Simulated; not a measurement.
# Charge state −1 of V_S (site 1) in SrAl2S4 (Cccm), part 2 of 2

One charge state (−1) of a vacancy in SrAl2S4 (Cccm), run in a cell of 56 host atoms with 1 S taken out.

Plane-wave PAW DFT, PBEsol; relaxation and single points of a defect supercell at fixed charge in a uniform background.

So far: The structure; Relaxation, PBEsol.

## Step 3: Levels and charges at this geometry

Level of this step: plane-wave PAW DFT, PBEsol; single point of a charged defect supercell on the structure relaxed with PBEsol.

Defect states can disperse in a cell of this size, so the energy is taken again at a 2×2×2 shifted mesh, on the relaxed structure. This run also reports how far each state near the gap is spread, and the spin density at the nuclei.

The sampling is now a 2×2×2 shifted mesh.

qm1_M1.point/input.yaml

```yaml
crystal:
  checkpoint: "../qm1_M1.relax.run"
  host: checkpoint
total_charge: -1
basis:
  ecutwfc: 420
  xc_grid: 2
hamiltonian:
  xc: pbesol
kpoints:
  mp_grid: { grid: [2, 2, 2], shift: [0.5, 0.5, 0.5] }
magnetization:
  spin_polarized: true
  initial_magnetization: 1
  spin_locking: { lock_magnetization: hard }
scf:
  occupations: { method: fermi_dirac, width: 0.01 }
  max_iter: 100
output:
  forces: true
  eigenvalues: true
  charged_corrections:
    epsilon: [5.15, 4.65, 4.64]
    static_epsilon: [9.32, 8.46, 7.92]
    defect_position: [0.323636, 0.676364, 0.591067]
  eigenstates: { localisation: true }
  populations: true
  efg: {}
checkpoint:
  read: "../qm1_M1.relax.run"
  write: "../qm1_M1.point.run"
  compress: false
  write_wavefunctions: false
  write_every: 100000
```

On the command line:

```bash
$ dft run input.yaml --threads 4 --pin off --max-ram 7536MiB --backend cpu --events-out ev --progress --plain --runs-dir out
```

Numbers of over 12 decimals in the logs are rounded to 6 here.

The log of the run:

```text
[...]
crystal.checkpoint: the structure is that of <dir>, a `relax` run, at its step 10: its result, under pbesol at a charge of -1 e; 55 atoms read, 0 with a starting moment; crystal.structure_sha256 for this input is
Sr: output.efg is read without spin–orbit coupling, which moves field gradients at and beside such atoms by some per cent and up to a factor of two; PAW files take it under magnetization.noncollinear and magnetization.spin_orbit
[...]
Crystal: 55 atoms, lattice volume = 1277.713 Å³
Basis set: ecut = 420 eV, 24919 PW (Γ), exchange–correlation on 200×162×160 points (8 copies of the dense FFT grid, shifted against one another)
Bands: 213, of which v1, the nominal top of the filled ones, is band 158 counted from 1 (157 counted from 0)
Symmetry: 1 space group operations
[...]
k-points: 4 of 8 (time reversal used)
[...]
Stability of the state it starts from, as read at its close in the collinear treatment: not read negative (Ritz values of 1 − χ₀K, real part plus size of imaginary part, from 1.0 to 1.2, by its mixing steps under no symmetry); [...]
Starting moments: Σ|m| = 1 μB on 55 of 55 sites; this step starts from the density that it was given
[...]
iter 1 solved again at ethr=8.88e-7 eV; its pass at ethr=3.10e-3 eV (dr2=2.80e-3 eV) is discarded
[...]
SCF iter   7: F=-63833.793450 eV  HF=-63833.793450 eV  |F-HF|=7.63e-9  |Δ(HF+E_count)|=   9.18e-8  Δρ=2.92e-7 (↑2.92e-7 ↓2.87e-7)  dr2=1.28e-8  dr2_m=3.36e-11  M=1.000 μB ∫|m|=1.083 μB  ethr=1.75e-11  ⟨swp⟩=4.0  Hψ=4258  notcnv=0
SCF 1 converged in 7 iterations: F = -63833.793450 eV  dr2 = 1.28e-8
[...]
SCF converged after 7 iterations
[...]
Magnetization: 1.0000 μB (158.0000 up, 157.0000 down)
Absolute magnetization: 1.0838 μB (∫|ρ↑−ρ↓|, with the PAW one-centre terms)
[...]
Per-site moments (μB) at R_I (Å): [(0.00179697, 1.233447), (0.022791, 1.247640), (0.0007312, 1.255804), [... 52 left out ...]
Free energy (F): -63833.793450 eV
[...]
Internal energy: -63833.793450 eV  (E = F + TS)
E sigma→0 (E₀):  -63833.793450 eV
Fermi energy:    7.475412 (↑ 7.668871, ↓ 6.625411) eV
[...]
--- Forces (eV/Å), atoms counted from 1 ---
  atom   1  Sr     0.00720885    -0.00321118    -0.00535940
  atom   2  Sr    -0.01554010     0.00099900    -0.01202832
  [... 3 atoms left out ...]
  atom   6  Sr    -0.00900601     0.00319999     0.01182328
  [... 3 atoms left out ...]
  atom  10  Al     0.00808454     0.00353481    -0.01058793
  [... 1 atom left out ...]
  atom  12  Al     0.00562219    -0.01094431    -0.00783050
  atom  13  Al    -0.00494200     0.02928473     0.01841795
  [... 14 atoms left out ...]
  atom  28  S      0.01194258     0.00234302    -0.00205193
  atom  29  S     -0.03279507    -0.01069095    -0.00819834
  atom  30  S     -0.00332581    -0.00063418    -0.00554813
  [... 15 atoms left out ...]
  atom  46  S      0.01598522    -0.02922996     0.01145840
  [... 8 atoms left out ...]
  atom  55  S     -0.03139143    -0.02430236    -0.02531729
  max |Σ_I F_I| component: 4.94e-6 eV/Å
--- PAW observables at the nuclei: V_zz in 10²¹ V/m², potentials from the cell's mean, atoms counted from 1 ---
  [... 2 lines on atoms farther from the defect left out ...]
  atom   2  Sr V_zz =    +4.261752   η = 0.1784   by run symmetry: allowed
            electrostatic potential = -5506.003456 V   contact ρ = 400380.559321 e/Å³   contact ρ_s (e/Å³): all electrons +0.275042, valence +0.272923
  [... 6 lines on atoms farther from the defect left out ...]
  atom   6  Sr V_zz =    +3.934591   η = 0.3347   by run symmetry: allowed
[...]
atom  10  Al V_zz =    +1.880046   η = 0.5469   by run symmetry: allowed
[...]
atom  12  Al V_zz =    -1.195680   η = 0.1027   by run symmetry: allowed
[...]
atom  13  Al V_zz =    -2.207925   η = 0.6478   by run symmetry: allowed
[...]
atom  28  S  V_zz =    -4.327291   η = 0.3005   by run symmetry: allowed
[...]
atom  29  S  V_zz =    -5.452117   η = 0.6251   by run symmetry: allowed
[...]
atom  30  S  V_zz =    -5.011848   η = 0.6828   by run symmetry: allowed
[...]
atom  46  S  V_zz =    -4.911818   η = 0.7990   by run symmetry: allowed
[...]
atom  55  S  V_zz =    -5.578076   η = 0.5506   by run symmetry: allowed
[...]
F Makov-Payne    = n/a  (the rows are of the electrons' constant alone; dft place-levels tells what screens the charge)
[...]
--- Band table (eV; the first three rows and the last of 8) ---
[...]
[... further k-points left out ...]
--- Löwdin populations: 55 sites ---
  site symbol       q [e]    m [muB]
     0     Sr      8.3394     0.0052
     1     Sr      8.3166     0.0042
  [... 3 atoms left out ...]
     5     Sr      8.3248     0.0050
  [... 3 atoms left out ...]
     9     Al      2.9602     0.2929
  [... 1 atom left out ...]
    11     Al      2.4625     0.0043
    12     Al      2.9072     0.3393
  [... 14 atoms left out ...]
    27      S      6.6535    -0.0054
    28      S      6.5768     0.0031
    29      S      6.5624     0.0022
  [... 15 atoms left out ...]
    45      S      6.6109     0.0128
  [... 8 atoms left out ...]
    54      S      6.5988     0.0134
  spilling = 0.012835 (of n_electrons = 315.000000)
```

It took 3.1 min on 4 threads of Arm Neoverse V1, shared host; peak memory 5.4 GiB.

Reading the cycles: dr2 is the Hartree energy of the density residual (eV), the measure of convergence; HF is the Harris–Foulkes estimate of the energy, which meets the free energy F at convergence.

Under PBEsol at a 2×2×2 shifted mesh the largest force component on this structure is 0.07 eV/Å.

States next to the filling edge at the first k-point, on the run's own zero (eigenstates.tsv). The participation number counts the atoms that a state is spread over, of 55; bands count from 0.

```
spin  band  energy (eV)  occupation  participation  largest share on  share
down   151        4.045        1.00           29.2               S55   0.07
down   152        4.066        1.00           31.7               S26   0.06
down   153        4.094        1.00           23.5               S32   0.06
down   154        4.163        1.00           14.7               S46   0.14
down   155        4.333        1.00            9.4               S28   0.25
down   156        5.515        1.00            6.3              Al13   0.26
down   157        7.702        0.00           10.7              Al13   0.22
down   158        8.247        0.00           41.4               Sr4   0.06
down   159        8.278        0.00           37.6              Al13   0.07
down   160        8.337        0.00           48.4              Al21   0.03
down   161        8.402        0.00           47.7              Al10   0.05
  up   152        4.061        1.00           30.8               S42   0.05
  up   153        4.092        1.00           23.6               S32   0.06
  up   154        4.149        1.00           15.6               S46   0.13
  up   155        4.323        1.00            9.3               S28   0.26
  up   156        5.273        1.00            6.6              Al13   0.26
  up   157        7.224        1.00            8.2              Al13   0.25
  up   158        8.195        0.00           24.5              Al10   0.11
  up   159        8.229        0.00           40.8               Sr2   0.06
  up   160        8.318        0.00           47.8               Al9   0.03
  up   161        8.368        0.00           48.4              Al24   0.03
  up   162        8.420        0.00           46.9              Al13   0.04
```

Under PBEsol at the first k-point of a 2×2×2 shifted mesh, the highest filled state is spin up, spread over 8 of 55 atoms, and the lowest empty one, 0.48 eV above it, is spin down, spread over 11 of 55 atoms.

Löwdin populations of the atoms near the centre, and their excess over far atoms of the same element, which can also hold differences between inequivalent host sites (the log counts sites from 0):

| atom | distance from the centre (Å) | electrons | excess |
| --- | --- | --- | --- |
| Al13 | 1.88 | 2.907 | 0.446 |
| Al10 | 2.04 | 2.960 | 0.499 |
| Sr6 | 2.96 | 8.325 | -0.004 |
| Sr2 | 3.07 | 8.317 | -0.013 |
| S29 | 3.23 | 6.577 | 0.002 |
| S28 | 3.33 | 6.654 | 0.079 |
| S30 | 3.63 | 6.562 | -0.012 |
| Al12 | 3.68 | 2.463 | 0.001 |

The largest moments in the atoms' spheres: Al13 0.10, Al10 0.08, S52 0.03, S45 0.03, Sr2 0.02, S55 0.01 μB.

Isotropic hyperfine couplings from the contact spin densities (Fermi contact term with core polarisation, no dipolar part), the largest:

| atom | isotope | distance from the centre (Å) | contact spin density (e/Å³) | A (MHz) |
| --- | --- | --- | --- | --- |
| Al13 | 27Al | 1.88 | 4.79 | 827.5 |
| Al10 | 27Al | 2.04 | 3.59 | 619.4 |
| Al9 | 27Al | 5.46 | 0.253 | 43.7 |
| Al15 | 27Al | 5.80 | 0.238 | 41.1 |
| S52 | 33S | 4.00 | 0.586 | 29.8 |
| S45 | 33S | 3.86 | 0.505 | 25.7 |
| Al20 | 27Al | 5.67 | 0.113 | 19.5 |
| S30 | 33S | 3.63 | 0.304 | 15.5 |
| S29 | 33S | 3.23 | 0.281 | 14.3 |
| Al23 | 27Al | 5.65 | 0.0688 | 11.9 |

From the caveats of place-levels on the PBEsol run of this state at a 2×2×2 shifted mesh, each cut to its opening words:

- charge −1 (1 μB): it parts from the run at its places by a charge that spreads by about 2.2 Å along one vector (1.6 Å or more is wide), by its potential at epsilon [5.15, 4.65, [...]
- charge −1 (1 μB): the far atoms show a dipole or second moment of the defect's charge, for which the correction takes or leaves out 0.086 eV: further moments aren't read, and [...]
- charge −1 (1 μB): its displacements don't fall off away from the defect: farther atoms stand 0.024 Å off the host's places

## Step 4: Summary of results

```yaml
charge: −1
total_moment: 1.00 μB, locked in the input
energy_gained_in_the_first_finished_relaxation_of_this_state_as_set_up: 1.33 eV, from the randomly displaced start
largest_displacement_from_the_ideal_sites: 0.46 Å
atoms_nearest_to_the_centre: Al 1.88, Al 2.04, Sr 2.96, Sr 3.07, S 3.23, S 3.33 Å
correction_by_place_levels_image_charge_and_alignment_pbesol: 0.35 eV
highest_filled_state_at_the_first_k_point: spin up, spread over 8 of 55 atoms
lowest_empty_state_at_the_first_k_point: 0.48 eV above it, spin down, spread over 11 of 55 atoms
largest_contact_hyperfine_coupling: 828 MHz (27Al, Al13)
```

What this shows: At charge −1 the cell relaxes by 1.33 eV from its start (a figure that depends in part on that start) in its first finished relaxation; after the last one (PBEsol) atoms stand up to 0.46 Å from the ideal sites; at the first k-point the highest filled state is spread over 8 of 55 atoms and the lowest empty one lies 0.48 eV above it. place-levels (PBEsol) holds charge −1 at 1 μB, and puts (0/−1) at 3.45 eV above the valence top, with a gap of 3.80 eV. The energy fell by 1.334 eV from the randomly displaced start; against the sites as typed, Al13 ends farthest off, by 0.46 Å, once the mean shift is taken out. Against a neutral run at the same places, place-levels reads the difference in charge as wide (2.16 Å where it is widest against the cell, wide from 1.60 Å); the carrier so read can be that of either run. What this leaves open: PBEsol makes the gap too small and tends to spread out bound carriers.

[Logs are printed without paths, hosts, clocks, repeated set-up lines and the standing remarks that a program may print on its own settings, such as how far it seeks lower states.]

[Hosts, paths, dates, database ids (printed as entryN), source tags and the programs' standing remarks are cut or masked in the printed files.]

[A defect's name tells the site on which it was built; relaxed atoms can leave that site.]

[For some hosts the program warned that the k-mesh of the response run may be too coarse for force constants and the static dielectric constant; such warnings are not shown here.]
